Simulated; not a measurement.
# WC (Qusongite, P-6m2): zone-centre modes under pressure

Aim: how do the optical modes of WC (Qusongite, P-6m2) move with volume?

Program: an electronic-structure code. Level of theory: DFT PBEsol, scalar-relativistic, plane waves, PAW; PAW set soft_1. Results are calculated unless marked as measured.

This is a report of a sequence of runs, with most program output left out.

**1. The starting structure**

It takes space group P-6m2 (No. 187, hexagonal). Conventional cell: a = 2.907 Å, b = 2.907 Å, c = 2.837 Å, α = 90.00°, β = 90.00°, γ = 120.00°. Nearest to C lie 6 W at 2.20 Å. W has 6 C at 2.20 Å nearest. Farther neighbours are not listed.

**2. Bringing the structure to rest**

Harmonic phonons are second derivatives at a point where the forces vanish, and they are wanted at zero stress, so atoms and cell are relaxed first.

Input file input.yaml:

```yaml
crystal:
  lattice:
    - [2.9065, 0.0, 0.0]
    - [-1.45325, 2.5171028361, 0.0]
    - [0.0, 0.0, 2.8366]
  atoms:
    - { symbol: C, position: [0.66666667, 0.33333333, 0.5] }
    - { symbol: W, position: [0.0, 0.0, 0.0] }
kpoints:
  mp_grid: { grid: [18, 18, 14] }
hamiltonian:
  xc: pbesol
  pseudopotentials: { kind: paw, paw: { folder: soft_1 }, xc_functional: pbe }
scf:
  occupations: { method: gaussian, width: 0.1 }
output:
  forces: true
  stress: true
  eigenvalues: true
  write_density: true
  write_potential: true
  elf: true
  volumetric_format: npy
relax:
  adjacent_minimum: "off"
  f_tol: 0.005
  max_steps: 80
  cell: { stress_tol: 0.05 }
```

Run with:

```sh
$ dft run input.yaml --threads 4 --pin off --max-ram 10240MiB --backend cpu --events-out ev --progress --plain --runs-dir out
```

The job ended after 16 s (4 threads of Arm Neoverse V1, shared host; peak memory 0.43 GiB).

Relaxation path:

```
step  energy less that of the first step (eV)  largest force component (eV/Å)  pressure (GPa)  volume (Å³)
   1                                   0.0000                          0.0000           -3.43        20.75
   2                                  -0.0016                          0.0000            1.92        20.48
   3                                  -0.0021                          0.0000            0.05        20.58
   4                                  -0.0021                          0.0000           -0.06        20.58
   5                                  -0.0021                          0.0000            0.00        20.58
  6*                                  -0.0019                          0.0000           -0.01        20.58
```

Relaxation steps marked * repeat the geometry before them on a plane-wave basis chosen anew for their cell, so energy and pressure can jump there.

Forces are held to the 12 operations that the run works with; a distortion that breaks them can't arise in this run.

```
conventional cell, symmetrised  before  after  change
                         a (Å)   2.907  2.899  -0.3 %
                         b (Å)   2.907  2.899  -0.3 %
                         c (Å)   2.837  2.828  -0.3 %
              volume (Å³/atom)   10.38  10.29  -0.8 %
```

The relaxed structure:

```
C W
1.0
     2.89861    0.00000    0.00000
    -1.44931    2.51027    0.00000
     0.00000    0.00000    2.82806
C W
1 1
Direct
  0.66667 0.33333 0.50000
  0.00000 0.00000 0.00000
```

This step gave:

* pressure: -0.01179 GPa
* volume per atom: 10.29 Å³
* gap on the k-mesh: 0 eV

Electrostatic potential energy in the ac plane at fractional y = 0.333, with atoms of C within 0.2 Å of it. With pseudopotentials it is smooth inside the atoms' cores, unlike the true potential.

Values in eV, 15 rows by 15 columns:
```
  4  -3  -6  -6  -3   4  11  16  18  20  20  20  18  16  11
  8   2  -1  -1   2   8  13  16  18  19  19  19  18  16  13
 12   9   7   7   9  12  15  17  17  17  17  17  17  17  15
 16  14  13  13  14  16  17  16  12   6   4   6  13  16  17
 18  18  17  17  18  18  17  11  -3 -15 -19 -15  -3  11  17
 19  20  20  20  20  19  16   2 -19 -33 -38 -33 -19   2  16
 20  21  21  21  21  20  14  -5 -28 -38 -38 -38 -28  -5  14
 20  21  21  21  21  20  14  -5 -28 -38 -38 -38 -28  -5  14
 19  20  20  20  20  19  16   2 -19 -33 -38 -33 -19   2  16
 18  18  17  17  18  18  17  11  -3 -15 -19 -15  -3  11  17
 16  14  13  13  14  16  17  16  12   6   4   6  13  16  17
 12   9   7   7   9  12  15  17  17  17  17  17  17  17  15
  8   2  -1  -1   2   8  13  16  18  19  19  19  18  16  13
  4  -3  -6  -6  -3   4  11  16  18  20  20  20  18  16  11
  3  -4  -8  -8  -4   3  10  15  18  20  20  20  18  15  10
```
Columns run along a (2.9 Å; values clipped at the 3rd and 97th percentile), rows up along c (2.8 Å). Atoms in or near the plane, at fractional coordinates: C at (0.67, 0.50).

ELF in the ac plane at fractional y = 0.333, with atoms of C within 0.2 Å of it. It is the smooth field of the valence electrons, not physical close to the nuclei.

Ten even steps from '0' (0.01) to '9' (0.77):
```
345543223333322
234432235666532
222222368898863
311113689999986
521125899878998
742247998424899
742247995101599
742247995101599
742247998424899
521125899878998
311113689999986
222222368898863
234432235666532
345543223333322
356653222222222
```
Columns run along a (2.9 Å), rows up along c (2.8 Å). Atoms in or near the plane, at fractional coordinates: C at (0.67, 0.50).

Valence density in the ac plane at fractional y = 0.333, with atoms of C within 0.2 Å of it. It is the smooth field of the valence electrons, not physical close to the nuclei.

Ten even steps from '0' (0.3 e/Å³) to '9' (1.7 e/Å³):
```
356653110000011
234432111111111
112211112222211
110011124555421
100001246888642
100001358999853
100001369989963
100001369989963
100001358999853
100001246888642
110011124555421
112211112222211
234432111111111
356653110000011
357753100000001
```
Columns run along a (2.9 Å), rows up along c (2.8 Å). Atoms in or near the plane, at fractional coordinates: C at (0.67, 0.50).

In this step the volume went from 10.38 to 10.29 Å³/atom.

**3. Tight relaxation**

Phonons need small forces and stress, so the relaxation is finished with tight tolerances on 18×18×16 k points.

Input file input.yaml:

```yaml
crystal:
  lattice:
    - [2.8986127345, 0.0, 0.0]
    - [-1.4493063673, 2.5102722638, 0.0]
    - [0.0, 0.0, 2.8280563976]
  atoms:
    - { symbol: C, position: [0.6666666667, 0.3333333333, 0.5] }
    - { symbol: W, position: [0.0, 0.0, 0.0] }
kpoints:
  mp_grid: { grid: [18, 18, 16] }
hamiltonian:
  xc: pbesol
  pseudopotentials: { kind: paw, paw: { folder: soft_1 }, xc_functional: pbe }
scf:
  occupations: { method: methfessel_paxton, width: 0.2 }
output:
  forces: true
  stress: true
  eigenvalues: true
relax:
  adjacent_minimum: "off"
  f_tol: 0.001
  max_steps: 60
  cell: { stress_tol: 0.01 }
```

It took 11 s on 4 threads; peak memory 0.45 GiB; 41 s of CPU time.

Little changed from the start: no atom moved by 0.005 Å and no cell edge by 0.1 %.

Numbers from this step:

```yaml
pressure: -1.35e-4 GPa
```

The forces vanish by symmetry and the pressure is 0.000 GPa, within the tolerances set. The cell now holds 10.29 Å³/atom.

**4. Modes at rest**

The force constants come from the linear response of the density to a displacement.

The modes at rest are the reference of the series.

input.yaml, the sections that differ from step 3:

```yaml
crystal:
  lattice:
    - [2.8985956536, 0.0, 0.0]
    - [-1.4492978268, 2.5102574713, 0.0]
    - [0.0, 0.0, 2.8280965408]
  atoms:
    - { symbol: C, position: [0.6666666667, 0.3333333333, 0.5] }
    - { symbol: W, position: [0.0, 0.0, 0.0] }
output:
  eigenvalues: true
phonons:
  method: dfpt
# kpoints, hamiltonian, scf: as in step 3
# relax: removed
```

Wall time 27 s (4 threads); peak memory 0.93 GiB; 1.7 min of CPU time.

This step gave:

* sum-rule residual before enforcement: 5.79e-5 eV/Å²
* point group: -6m2
* highest optical mode at the zone centre (no LO-TO term): 616.3 cm⁻¹
* lowest optical zone-centre mode: 592.2 cm⁻¹

Patterns of degenerate modes are one choice out of their space. Modes at Γ, with each element's share of the kinetic energy:

```
mode  frequency (cm⁻¹)  symmetry  C %  W %
   1               0.0  acoustic    6   94
   2               0.0  acoustic    6   94
   3               0.0  acoustic    6   94
   4             592.2      A2''   94    6
   5             616.3        E'   94    6
   6             616.3        E'   94    6
```

Displacements in mode 4 (592.2 cm⁻¹), the largest set to 1:
```
C1   0.00  0.00  1.00
W2   0.00  0.00 -0.07
```

Displacements in mode 6 (616.3 cm⁻¹), the largest set to 1:
```
C1   1.00  0.00  0.00
W2  -0.07  0.00  0.00
```

Before it was imposed, the acoustic sum rule was missed by 5.8e-5 eV/Å². Small misses are needed for a sound result but don't prove that mesh and cutoff are converged. The lowest optical mode is real, 592 cm⁻¹.

**5. A member of the series: 1.06 times the volume at rest**

The cell is set to 1.06 times the volume at rest, and shape and atoms relax at that volume.

input.yaml, the sections that differ from step 4:

```yaml
crystal:
  lattice:
    - [2.9589396817, 0.0, 0.0]
    - [-1.4794698408, 2.5625169327, 0.0]
    - [0.0, 0.0, 2.8767567775]
  atoms:
    - { symbol: C, position: [0.6666666667, 0.3333333333, 0.5] }
    - { symbol: W, position: [0.0, 0.0, 0.0] }
output:
  forces: true
  stress: true
  eigenvalues: true
relax:
  adjacent_minimum: "off"
  f_tol: 0.001
  max_steps: 60
  cell: { stress_tol: 0.01, fix: [volume] }
# kpoints, hamiltonian, scf: as in step 4
# phonons: removed
```

Wall time 11 s (4 threads); peak memory 0.43 GiB.

The steps of the relaxation:

```
step  energy less that of the first step (eV)  largest force component (eV/Å)  pressure (GPa)  volume (Å³)
   1                                   0.0000                          0.0000          -21.00        21.81
   2                                   0.0004                          0.0000          -20.76        21.81
   3                                  -0.0001                          0.0000          -20.92        21.81
  4*                                  -0.0001                          0.0000          -20.92        21.81
```

Relaxation steps marked * repeat the geometry before them on a plane-wave basis chosen anew for their cell, so energy and pressure can jump there. Relaxation step 2 was tried and not accepted.

The run keeps the 12 symmetry operations that it works with, so distortions that break them were not tested.

```
conventional cell, symmetrised  before  after  change
                         a (Å)   2.959  2.961  +0.1 %
                         b (Å)   2.959  2.961  +0.1 %
                         c (Å)   2.877  2.873  -0.1 %
              volume (Å³/atom)   10.91  10.91  +0.0 %
```

The relaxed structure:

```
C W
1.0
     2.96070    0.00000    0.00000
    -1.48035    2.56404    0.00000
     0.00000    0.00000    2.87333
C W
1 1
Cartesian
  1.4804 0.8547 1.4367
  0.0000 0.0000 0.0000
```

This step gave:

```
pressure        : -20.92 GPa
volume per atom : 10.91 Å³
```

The forces vanish by symmetry, at a pressure of -20.92 GPa.

**6. Zone-centre modes of the member: 1.06 times the volume at rest**

The zone-centre modes follow for 1.06 times the volume at rest.

input.yaml, the sections that differ from step 5:

```yaml
crystal:
  lattice:
    - [2.9607032829, 0.0, 0.0]
    - [-1.4803516414, 2.5640442561, 0.0]
    - [0.0, 0.0, 2.8733306047]
  atoms:
    - { symbol: C, position: [0.6666666667, 0.3333333333, 0.5] }
    - { symbol: W, position: [0.0, 0.0, 0.0] }
output:
  eigenvalues: true
phonons:
  method: dfpt
# kpoints, hamiltonian, scf: as in step 5
# relax: removed
```

The job ended after 25 s (4 threads; peak memory 0.92 GiB).

Numbers from this step:

```yaml
sum_rule_residual_before_enforcement: 1.00e-4 eV/Å²
highest_optical_mode_at_the_zone_centre_no_lo_to_term: 560.7 cm⁻¹
lowest_optical_zone_centre_mode: 515.1 cm⁻¹
```

Patterns of degenerate modes are one choice out of their space. Modes at Γ, with each element's share of the kinetic energy:

```
mode  frequency (cm⁻¹)  symmetry  C %  W %
   1               0.0  acoustic    6   94
   2               0.0  acoustic    6   94
   3               0.0  acoustic    6   94
   4             515.1      A2''   94    6
   5             560.7        E'   94    6
   6             560.7        E'   94    6
```

Displacements in mode 4 (515.1 cm⁻¹), the largest set to 1:
```
C1   0.00  0.00  1.00
W2   0.00  0.00 -0.07
```

Displacements in mode 5 (560.7 cm⁻¹), the largest set to 1:
```
C1   1.00  0.00  0.00
W2  -0.07  0.00  0.00
```

The lowest optical mode is real, 515 cm⁻¹, and the highest lies at 560.7 cm⁻¹.

Between step 4 and this run (volume ratio 1.06) the value for the highest optical mode at the zone centre (no LO-TO term) moves from 616 cm⁻¹ to 561 cm⁻¹ (-9 %).

**7. Relaxation of a member: 0.9 times the volume at rest**

The cell is set to 0.9 times the volume at rest, and shape and atoms relax at that volume.

input.yaml, the sections that differ from step 6:

```yaml
crystal:
  lattice:
    - [2.792066411, 0.0, 0.0]
    - [-1.3960332055, 2.418000441, 0.0]
    - [0.0, 0.0, 2.7432192853]
  atoms:
    - { symbol: C, position: [0.6666666667, 0.3333333333, 0.5] }
    - { symbol: W, position: [0.0, 0.0, 0.0] }
output:
  forces: true
  stress: true
  eigenvalues: true
relax:
  adjacent_minimum: "off"
  f_tol: 0.001
  max_steps: 60
  cell: { stress_tol: 0.01, fix: [volume] }
# kpoints, hamiltonian, scf: as in step 6
# phonons: removed
```

Wall time 9.8 s (4 threads); peak memory 0.43 GiB.

The steps of the relaxation:

```
step  energy less that of the first step (eV)  largest force component (eV/Å)  pressure (GPa)  volume (Å³)
   1                                   0.0000                          0.0000           53.53        18.52
   2                                   0.0001                          0.0000           53.33        18.52
   3                                  -0.0001                          0.0000           53.45        18.52
  4*                                  -0.0001                          0.0000           53.45        18.52
```

Relaxation steps marked * repeat the geometry before them on a plane-wave basis chosen anew for their cell, so energy and pressure can jump there. Relaxation step 2 was tried and not accepted.

The run keeps the 12 symmetry operations that it works with, so distortions that break them were not tested.

```
conventional cell, symmetrised  before  after  change
                         a (Å)   2.792  2.790  -0.1 %
                         b (Å)   2.792  2.790  -0.1 %
                         c (Å)   2.743  2.746  +0.1 %
              volume (Å³/atom)    9.26   9.26  +0.0 %
```

The relaxed structure:

```xyz
2
Lattice="2.7905 0.0000 0.0000 -1.3952 2.4166 0.0000 0.0000 0.0000 2.7464" Properties=species:S:1:pos:R:3 pbc="T T T"
C     1.3952    0.8055    1.3732
W     0.0000    0.0000    0.0000
```

This step gave:

- pressure: 53.45 GPa
- volume per atom: 9.260 Å³

The forces vanish by symmetry, at a pressure of 53.45 GPa.

**8. Modes of this member: 0.9 times the volume at rest**

The zone-centre modes follow for 0.9 times the volume at rest.

input.yaml, the sections that differ from step 7:

```yaml
crystal:
  lattice:
    - [2.7904693556, 0.0, 0.0]
    - [-1.3952346778, 2.4166173504, 0.0]
    - [0.0, 0.0, 2.7463602099]
  atoms:
    - { symbol: C, position: [0.6666666667, 0.3333333333, 0.5] }
    - { symbol: W, position: [0.0, 0.0, 0.0] }
output:
  eigenvalues: true
phonons:
  method: dfpt
# kpoints, hamiltonian, scf: as in step 7
# relax: removed
```

Run time: 23 s. Hardware: 4 threads; peak memory 0.83 GiB.

This step gave:

| Item | Value |
| --- | --- |
| sum-rule residual before enforcement | 1.51e-5 eV/Å² |
| highest optical mode at the zone centre (no LO-TO term) | 732.9 cm⁻¹ |
| lowest optical zone-centre mode | 725.3 cm⁻¹ |

Patterns of degenerate modes are one choice out of their space. The modes at Γ (shares of kinetic energy by element, %):

```
mode  frequency (cm⁻¹)  symmetry  C %  W %
   1               0.0  acoustic    6   94
   2               0.0  acoustic    6   94
   3               0.0  acoustic    6   94
   4             725.3        E'   94    6
   5             725.3        E'   94    6
   6             732.9      A2''   94    6
```

The lowest optical mode is real, 725 cm⁻¹, and the highest lies at 732.9 cm⁻¹.

Between step 4 and this run (volume ratio 0.9) the value for the highest optical mode at the zone centre (no LO-TO term) moves from 616 cm⁻¹ to 733 cm⁻¹ (+19 %).

**9. All members side by side**

The members are set side by side, also those not shown above.

Each row is one cell with its response, relaxed at fixed volume as far as symmetry leaves anything free; energies are extrapolated to zero smearing, and E0 is that at rest; shape and atoms are relaxed in each cell where symmetry leaves them free; all runs use 18×18×16 k points and Methfessel-Paxton smearing of 0.2 eV. State of the crystal along the series:

```
volume ratio  V (Å³/atom)  pressure (GPa)  E - E0 (meV/atom)  first cell vector (Å)  third cell vector (Å)
         0.9         9.26           53.45              156.7                  2.791                  2.746
        0.92        9.466            40.4              96.54                  2.813                  2.763
        0.94        9.672           28.66              52.31                  2.834                   2.78
        0.96        9.877           18.09              22.41                  2.856                  2.796
        0.98        10.08           8.572              5.403                  2.877                  2.812
        0.99        10.19           4.174              1.329                  2.888                   2.82
           1        10.29        -1.35e-4                  0                  2.899                  2.828
        1.02        10.49           -7.72               5.05                   2.92                  2.844
        1.04         10.7          -14.67              19.51                   2.94                  2.858
        1.06        10.91          -20.92              42.45                  2.961                  2.873
```

Each mode is tracked from rest by its pattern, and modes that stay within 0.3 cm⁻¹ of each other stand once; shape and atoms are relaxed in each cell where symmetry leaves them free; all runs use 18×18×16 k points and Methfessel-Paxton smearing of 0.2 eV. Optical modes along the series:

```
V (Å³/atom)  mode 4 A2'' (cm⁻¹)  mode 5 E' (cm⁻¹)
       9.26               732.9             725.3
      9.466               703.3             701.9
      9.672               674.5             679.1
      9.877               646.4             657.3
      10.08                 619             636.3
      10.19               605.5             626.2
      10.29               592.2             616.3
      10.49                 566               597
       10.7               540.4             578.5
      10.91               515.1             560.7
```

From cubic fits (parabolas where under five rows exist) of ln ω and P against ln V through the rows within about 4 % of rest: γ = −d ln ω / d ln V and dω/dP = γ ω / B. Slopes at rest:

```
       mode  fitted frequency at rest (cm⁻¹)  Grüneisen parameter γ  dω/dP (cm⁻¹/GPa)
mode 4 A2''                            592.2                   2.23              3.25
  mode 5 E'                            616.3                   1.59              2.42
```

**10. Summary of results**

* members: 10
* highest optical mode at the zone centre (no LO-TO term), at rest: 616.3 cm⁻¹
* bulk modulus at rest: 406 GPa
* mode 4 A2'', γ: 2.23
* mode 5 E', γ: 1.59

**Reading.** The series spans -20.9 to 53.5 GPa, and the slope at rest gives a bulk modulus of 406 GPa. Among the modes in the table of slopes γ runs from 1.59 (mode 5 E') to 2.23 (mode 4 A2''). One k mesh and one cutoff serve the ground states and modes of all volumes. These are harmonic frequencies at zero temperature: anharmonic shifts, linewidths and thermal expansion are left out. Spin-orbit coupling is left out, which can matter for the heavy elements here. With no gap, or one that is small against the smearing, the frequencies hang on the k mesh and the smearing, most of all near Kohn anomalies. The PAW files were made for PBE; the program adapts parts of them to the functional of the run, but their partial waves stay those of PBE, an approximation that was not tested in this session. Only the zone centre was solved, so an instability at another wavevector cannot show here.

[Logs are printed without paths, hosts, clocks, repeated set-up lines and the standing remarks that a program may print on its own settings, such as how far it seeks lower states.]

[Hosts, paths, dates, database ids (printed as entryN), source tags and the programs' standing remarks are cut or masked in the printed files.]
